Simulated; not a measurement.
**Collinear magnetic orders of CeAl4Si2Rh**

A self-consistent run ends on one state, which hangs on the start. Several orders of CeAl4Si2Rh are therefore started and their energies compared.

Calculated with an electronic-structure code; PBE with U = 6 eV on Ce f; plane-wave spin-polarised DFT, collinear, default PAW files, self-consistent single point.

The experiments to compare with:

“Magnetic structure of the antiferromagnetic Kondo lattice compounds CeRhAl4Si2 and CeIrAl4Si2” (2015, arxiv:1503.06860) reports for CeRhAl4Si2, tetragonal KCu4S3 type, by neutron powder diffraction, magnetic Rietveld (ground flux-grown single crystals, 3.2 K): moment (ordered moment per Ce) 1.14 ± 0.02 μB.

Report form: the programs' logs are mostly left out.

In doubt: a part-filled 4f shell, where there is one, can sit in one of many states (steps 2, 3, 4, 5), so energies may not be the lowest and differences between runs may mislead; couplings from runs with rigid moments are approximate, which bears on exchange couplings and what follows from them; derivatives with an open 4f shell can jump between states (in some of the runs), which bears on exchange couplings and what follows from them.

### 1. The structure

It takes space group P4/mmm (No. 123, tetragonal). Conventional cell: a = 4.245 Å, b = 4.245 Å, c = 7.907 Å, α = 90.00°, β = 90.00°, γ = 90.00°. Nearest to Ce lie 8 Si at 3.21 Å and 8 Al at 3.36 Å. Nearest to Al lie 2 Rh at 2.52 Å and 2 Si at 2.58 Å and 5 Al at 2.70 to 3.00 Å and 2 Ce at 3.36 Å. Nearest to Si lie 1 Si at 2.28 Å and 4 Al at 2.58 Å and 4 Ce at 3.21 Å. Nearest to Rh lie 8 Al at 2.52 Å. Farther neighbours are not listed.

### 2. Start 1: ferro +

The density is converged from the given moments; the state reached depends on that start.

All moments start parallel, the simplest order.

File input.yaml:

```yaml
crystal:
  lattice:
    - [4.245376, 0.0, 0.0]
    - [0.0, 4.245376, 0.0]
    - [0.0, 0.0, 7.90682]
  atoms:
    - { symbol: Ce, position: [0.0, 0.0, 0.5], spin: 1.0 }
    - { symbol: Al, position: [0.0, 0.5, 0.829271] }
    - { symbol: Al, position: [0.5, 0.0, 0.829271] }
    - { symbol: Al, position: [0.0, 0.5, 0.170729] }
    - { symbol: Al, position: [0.5, 0.0, 0.170729] }
    - { symbol: Si, position: [0.5, 0.5, 0.64407] }
    - { symbol: Si, position: [0.5, 0.5, 0.35593] }
    - { symbol: Rh, position: [0.0, 0.0, 0.0] }
magnetization:
  spin_polarized: true
kpoints:
  mp_grid: { grid: [10, 10, 6] }
hamiltonian:
  xc: pbe
  hubbard: { sites: [{ species: Ce, l: f, u_eff: 6.0 }] }
scf:
  occupations: { method: fermi_dirac, width: 0.1 }
checkpoint:
  write: ground.run
  compress: false
  write_wavefunctions: false
  write_every: 100000
```

Run with:

```
$ dft run input.yaml --threads 4 --pin off --max-ram 8192MiB --backend cpu --events-out ev --progress --plain --runs-dir out
```

Wall time 59 s (4 threads of Arm Neoverse V2, shared host); peak memory 1.6 GiB.

Site moment by atom:

```
atom  site moment (μB)
 Ce1             0.992
 Al2            -0.003
 Al3            -0.001
 Al4            -0.003
 Al5            -0.001
 Si6            -0.004
 Si7            -0.004
 Rh8            -0.001
```

The run ends ferromagnetic, with moments up to 0.992 μB.

### 3. Start 2: antiferro q=(0,1/2,0) +−

Wavevectors q are in fractions of the reciprocal vectors of the first cell as typed.

Now an order with opposed moments, at the same cutoff and smearing.

The shells start from the occupation matrices of the lowest run so far, in the hope that the orders share one orbital state.

The cell is doubled to 16 atoms to hold this order.

File input.yaml:

```yaml
crystal:
  lattice:
    - [4.245376, 0.0, 0.0]
    - [0.0, 8.490752, 0.0]
    - [0.0, 0.0, 7.90682]
  atoms:
    - { symbol: Ce, position: [0.0, 0.0, 0.5], spin: 1.0 }
    - { symbol: Ce, position: [0.0, 0.5, 0.5], spin: -1.0 }
    - { symbol: Al, position: [0.0, 0.25, 0.829271] }
    - { symbol: Al, position: [0.0, 0.75, 0.829271] }
    - { symbol: Al, position: [0.5, 0.0, 0.829271] }
    - { symbol: Al, position: [0.5, 0.5, 0.829271] }
    - { symbol: Al, position: [0.0, 0.25, 0.170729] }
    - { symbol: Al, position: [0.0, 0.75, 0.170729] }
    - { symbol: Al, position: [0.5, 0.0, 0.170729] }
    - { symbol: Al, position: [0.5, 0.5, 0.170729] }
    - { symbol: Si, position: [0.5, 0.25, 0.64407] }
    - { symbol: Si, position: [0.5, 0.75, 0.64407] }
    - { symbol: Si, position: [0.5, 0.25, 0.35593] }
    - { symbol: Si, position: [0.5, 0.75, 0.35593] }
    - { symbol: Rh, position: [0.0, 0.0, 0.0] }
    - { symbol: Rh, position: [0.0, 0.5, 0.0] }
magnetization:
  spin_polarized: true
kpoints:
  mp_grid: { grid: [10, 5, 6] }
hamiltonian:
  xc: pbe
  hubbard:
    occupation_matrices:
      a0_more:
        matrix:
          - [0.0109, 0.0, 0.0, -0.0003, 0.0, 0.0, 0.0]
          - [0.0, 0.0046, 0.0, 0.0, 0.0, 0.0018, 0.0]
          - [0.0, 0.0, 0.628, 0.0, 0.0, 0.0, -0.4738]
          - [-0.0003, 0.0, 0.0, 0.0088, 0.0, 0.0, 0.0]
          - [0.0, 0.0, 0.0, 0.0, 0.0095, 0.0, 0.0]
          - [0.0, 0.0018, 0.0, 0.0, 0.0, 0.0079, 0.0]
          - [0.0, 0.0, -0.4738, 0.0, 0.0, 0.0, 0.3657]
      a0_less:
        matrix:
          - [0.0101, 0.0, 0.0, 0.0, 0.0, 0.0, 0.0]
          - [0.0, 0.0039, 0.0, 0.0, 0.0, 0.0014, 0.0]
          - [0.0, 0.0, 0.0034, 0.0, 0.0, 0.0, -0.0006]
          - [0.0, 0.0, 0.0, 0.0074, 0.0, 0.0, 0.0]
          - [0.0, 0.0, 0.0, 0.0, 0.0089, 0.0, 0.0]
          - [0.0, 0.0014, 0.0, 0.0, 0.0, 0.0071, 0.0]
          - [0.0, 0.0, -0.0006, 0.0, 0.0, 0.0, 0.0066]
    sites:
      - { site: 0, l: f, u_eff: 6.0, starting_ns: [{ spin: up, occupation_matrix: a0_more }, { spin: down, occupation_matrix: a0_less }] }
      - { site: 1, l: f, u_eff: 6.0, starting_ns: [{ spin: up, occupation_matrix: a0_less }, { spin: down, occupation_matrix: a0_more }] }
scf:
  occupations: { method: fermi_dirac, width: 0.1 }
  lower_state_search: "off"
checkpoint:
  write: ground.run
  compress: false
  write_wavefunctions: false
  write_every: 100000
```

Wall time 70 s (4 threads); peak memory 2.6 GiB; 4.6 min of CPU time.

Site moment by atom:

| atom | site moment (μB) |
| --- | --- |
| Ce1 | 0.998 |
| Ce2 | -0.998 |
| Al3 | 0.000 |
| Al4 | 0.000 |
| Al5 | 0.000 |
| Al6 | 0.000 |
| Al7 | 0.000 |
| Al8 | 0.000 |
| Al9 | 0.000 |
| Al10 | 0.000 |
| Si11 | 0.000 |
| Si12 | 0.000 |
| Si13 | 0.000 |
| Si14 | 0.000 |
| Rh15 | 0.002 |
| Rh16 | -0.002 |

The run ends antiferromagnetic, with moments up to 0.998 μB, 0.0850 meV an atom below the first run in free energy.

### 4. Order 3, typed as antiferro q=(1/2,1/2,0) +−

A self-consistent run from these starting moments shows which magnetic state they lead to.

The shells start from the occupation matrices of the lowest run so far, in the hope that the orders share one orbital state.

This order needs a doubled cell of 16 atoms.

This run holds the same structure in another cell (a 4.245 → 8.491 Å, b 8.491 → 6.004 Å, γ 90.0 → 45.0°).

File input.yaml:

```yaml
crystal:
  lattice:
    - [8.490752, 0.0, 0.0]
    - [4.245376, 4.245376, 0.0]
    - [0.0, 0.0, 7.90682]
  atoms:
    - { symbol: Ce, position: [0.0, 0.0, 0.5], spin: 1.0 }
    - { symbol: Ce, position: [0.5, 0.0, 0.5], spin: -1.0 }
    - { symbol: Al, position: [0.75, 0.5, 0.829271] }
    - { symbol: Al, position: [0.25, 0.5, 0.829271] }
    - { symbol: Al, position: [0.25, 0.0, 0.829271] }
    - { symbol: Al, position: [0.75, 0.0, 0.829271] }
    - { symbol: Al, position: [0.75, 0.5, 0.170729] }
    - { symbol: Al, position: [0.25, 0.5, 0.170729] }
    - { symbol: Al, position: [0.25, 0.0, 0.170729] }
    - { symbol: Al, position: [0.75, 0.0, 0.170729] }
    - { symbol: Si, position: [0.0, 0.5, 0.64407] }
    - { symbol: Si, position: [0.5, 0.5, 0.64407] }
    - { symbol: Si, position: [0.0, 0.5, 0.35593] }
    - { symbol: Si, position: [0.5, 0.5, 0.35593] }
    - { symbol: Rh, position: [0.0, 0.0, 0.0] }
    - { symbol: Rh, position: [0.5, 0.0, 0.0] }
magnetization:
  spin_polarized: true
kpoints:
  mp_grid: { grid: [5, 10, 6] }
hamiltonian:
  xc: pbe
  hubbard:
    occupation_matrices:
      a0_more:
        matrix:
          - [0.0111, 0.0, 0.0, -0.0003, 0.0, 0.0, 0.0]
          - [0.0, 0.0045, 0.0, 0.0, 0.0, 0.0017, 0.0]
          - [0.0, 0.0, 0.6271, 0.0, 0.0, 0.0, -0.4741]
          - [-0.0003, 0.0, 0.0, 0.0089, 0.0, 0.0, 0.0]
          - [0.0, 0.0, 0.0, 0.0, 0.0096, 0.0, 0.0]
          - [0.0, 0.0017, 0.0, 0.0, 0.0, 0.008, 0.0]
          - [0.0, 0.0, -0.4741, 0.0, 0.0, 0.0, 0.3664]
      a0_less:
        matrix:
          - [0.0099, 0.0, 0.0, 0.0, 0.0, 0.0, 0.0]
          - [0.0, 0.004, 0.0, 0.0, 0.0, 0.0015, 0.0]
          - [0.0, 0.0, 0.0034, 0.0, 0.0, 0.0, -0.0007]
          - [0.0, 0.0, 0.0, 0.0073, 0.0, 0.0, 0.0]
          - [0.0, 0.0, 0.0, 0.0, 0.0088, 0.0, 0.0]
          - [0.0, 0.0015, 0.0, 0.0, 0.0, 0.007, 0.0]
          - [0.0, 0.0, -0.0007, 0.0, 0.0, 0.0, 0.0067]
    sites:
      - { site: 0, l: f, u_eff: 6.0, starting_ns: [{ spin: up, occupation_matrix: a0_more }, { spin: down, occupation_matrix: a0_less }] }
      - { site: 1, l: f, u_eff: 6.0, starting_ns: [{ spin: up, occupation_matrix: a0_less }, { spin: down, occupation_matrix: a0_more }] }
scf:
  occupations: { method: fermi_dirac, width: 0.1 }
  lower_state_search: "off"
checkpoint:
  write: ground.run
  compress: false
  write_wavefunctions: false
  write_every: 100000
```

The job ended after 78 s (4 threads; peak memory 2.6 GiB).

Site moment by atom:

```csv
atom,site moment (μB)
Ce1,0.993
Ce2,-0.993
Al3,0.000
Al4,0.000
Al5,0.000
Al6,0.000
Al7,0.000
Al8,0.000
Al9,0.000
Al10,0.000
Si11,0.000
Si12,0.000
Si13,0.000
Si14,0.000
Rh15,-0.001
Rh16,0.001
```

The run ends antiferromagnetic, with moments up to 0.993 μB, 0.0849 meV an atom above the first run in free energy.

### 5. Run 4 (ferro +)

An open shell under U can end in several orbital states, so this order is run again from the occupation matrices of the lowest run so far.

File input.yaml:

```yaml
crystal:
  lattice:
    - [4.245376, 0.0, 0.0]
    - [0.0, 4.245376, 0.0]
    - [0.0, 0.0, 7.90682]
  atoms:
    - { symbol: Ce, position: [0.0, 0.0, 0.5], spin: 1.0 }
    - { symbol: Al, position: [0.0, 0.5, 0.829271] }
    - { symbol: Al, position: [0.5, 0.0, 0.829271] }
    - { symbol: Al, position: [0.0, 0.5, 0.170729] }
    - { symbol: Al, position: [0.5, 0.0, 0.170729] }
    - { symbol: Si, position: [0.5, 0.5, 0.64407] }
    - { symbol: Si, position: [0.5, 0.5, 0.35593] }
    - { symbol: Rh, position: [0.0, 0.0, 0.0] }
magnetization:
  spin_polarized: true
kpoints:
  mp_grid: { grid: [10, 10, 6] }
hamiltonian:
  xc: pbe
  hubbard:
    occupation_matrices:
      a0_more:
        matrix:
          - [0.0111, 0.0, 0.0, -0.0003, 0.0, 0.0, 0.0]
          - [0.0, 0.0045, 0.0, 0.0, 0.0, 0.0017, 0.0]
          - [0.0, 0.0, 0.6271, 0.0, 0.0, 0.0, -0.4741]
          - [-0.0003, 0.0, 0.0, 0.0089, 0.0, 0.0, 0.0]
          - [0.0, 0.0, 0.0, 0.0, 0.0096, 0.0, 0.0]
          - [0.0, 0.0017, 0.0, 0.0, 0.0, 0.008, 0.0]
          - [0.0, 0.0, -0.4741, 0.0, 0.0, 0.0, 0.3664]
      a0_less:
        matrix:
          - [0.0099, 0.0, 0.0, 0.0, 0.0, 0.0, 0.0]
          - [0.0, 0.004, 0.0, 0.0, 0.0, 0.0015, 0.0]
          - [0.0, 0.0, 0.0034, 0.0, 0.0, 0.0, -0.0007]
          - [0.0, 0.0, 0.0, 0.0073, 0.0, 0.0, 0.0]
          - [0.0, 0.0, 0.0, 0.0, 0.0088, 0.0, 0.0]
          - [0.0, 0.0015, 0.0, 0.0, 0.0, 0.007, 0.0]
          - [0.0, 0.0, -0.0007, 0.0, 0.0, 0.0, 0.0067]
    sites:
      - { site: 0, l: f, u_eff: 6.0, starting_ns: [{ spin: up, occupation_matrix: a0_more }, { spin: down, occupation_matrix: a0_less }] }
scf:
  occupations: { method: fermi_dirac, width: 0.1 }
  lower_state_search: "off"
checkpoint:
  write: ground.run
  compress: false
  write_wavefunctions: false
  write_every: 100000
```

It took 52 s on 4 threads; peak memory 1.5 GiB.

The run ends ferromagnetic, with moments up to 0.992 μB.

It ends on the same state as the earlier run of this order.

### 6. Energies of the orders

Lowest of the starts tried; no proof of the ground state. Ranking, by row:

```
               typed order        final state  order kept  energy over the lowest (meV an atom)  energy (meV a magnetic atom)  largest moment (μB)  net moment (μB a cell)  atoms
  antiferro q=(0,1/2,0) +-  antiferromagnetic         yes                                     0                             0                0.998                       0     16
                   ferro +      ferromagnetic         yes                                 0.085                          0.68                0.992                   1.002      8
antiferro q=(1/2,1/2,0) +-  antiferromagnetic         yes                                  0.17                         1.359                0.993                       0     16
```

### 7. Do the couplings give these energies?

Couplings from a run on the lowest state (rigid moments), the nearest shells, then any above a tenth of the largest J:

```
 pair  distance (Å)  mean J (meV)  range within the shell (meV)
Ce–Ce          4.25         0.111                          0.28
Ce–Ce          6.00       -0.0540                             0
Ce–Ce          7.91       0.00663                             0
Ce–Ce          8.49        8.7e-4                         0.039
Ce–Ce          8.97       0.00120                        0.0054
Ce–Ce          9.49      -0.00640                        0.0061
```

With E = −Σ J e·e over ordered pairs, summed pair by pair out to 9.93 Å, the orders cost (meV a magnetic atom):

```
               typed order  self-consistent  from the couplings
  antiferro q=(0,1/2,0) +-              0.0                 0.0
                   ferro +              0.7                 0.6
antiferro q=(1/2,1/2,0) +-              1.4                 1.4
```

### 8. Summary of results

```
lowest state found                : antiferromagnetic (typed antiferro q=(0,1/2,0) +−)
largest site moment in that state : 0.998 μB
net moment a cell in that state   : 0 μB
next state                        : ferromagnetic, 0.680 meV a magnetic atom higher
```

What this shows: Of the runs that finished, the antiferromagnetic state from the start «antiferro q=(0,1/2,0) +−» lies lowest, with moments up to 0.998 μB, 0.68 meV a magnetic atom below the next, a ferromagnetic state. The two lowest states lie so close that the mesh, the functional or spin–orbit coupling could swap them. The moments on Ce change by no more than 1 % between the orders, so they keep their size. A coupling run on the lowest state with moments reads a negative rotation (-0.048 meV a cell at q = (0.00, 0.29, 0.00) of its cell, a point of a coarse mesh), so another order, collinear or not, may lie lower; for orders in the ranking the self-consistent energies outweigh this reading. The couplings rank the orders as the self-consistent runs do; the largest miss is 0.117 meV, on an order at 0.680 meV.

Caveats: Only free energies at a smearing of 0.1 eV are compared; with states at the Fermi level the differences shift at zero width. Only 3 distinct end states were reached, which is no proof of the ground state: further patterns and wavevectors are not in the ranking. Computed site moments are spin alone, inside a sphere; measured ones hold the orbital part as well. The cell is a computed entry of a database, at its computed volume; whether it is the phase that this substance takes at low temperature was not checked, so the results belong to this structure alone. The program's own search for lower states was off in the run that this rests on. Compounds of Ce, Sm and Yb can be of mixed valence; a U then imposes a local moment that the real crystal need not have. Open f shells have many stationary orbital fillings and no spin–orbit coupling acts here, so the state need not be the lowest and spin-only moments miss the orbital part.

Comparison with the measured values:

| quantity | measured | PBE with U = 6 eV on Ce f |
| --- | --- | --- |
| moment (Ce) (μB) | 1.14 | 1.00 (-12.5 %) |

Measured values from arxiv:1503.06860 (2015).

Verdict: The moment is off by -12.5 %. No cell relaxation is part of this session.

[Logs and program files are shortened in this print: banners, set-up blocks, solver, clock and traceback lines can be left out without a mark of their own.]

[Logs are printed without paths, hosts, clocks, repeated set-up lines and the standing remarks that a program may print on its own settings, such as how far it seeks lower states.]

[Hosts, paths, dates, database ids (printed as entryN), source tags and the programs' standing remarks are cut or masked in the printed files.]

[Where a cell is said to come from a database of computed structures, the database is the Materials Project.]
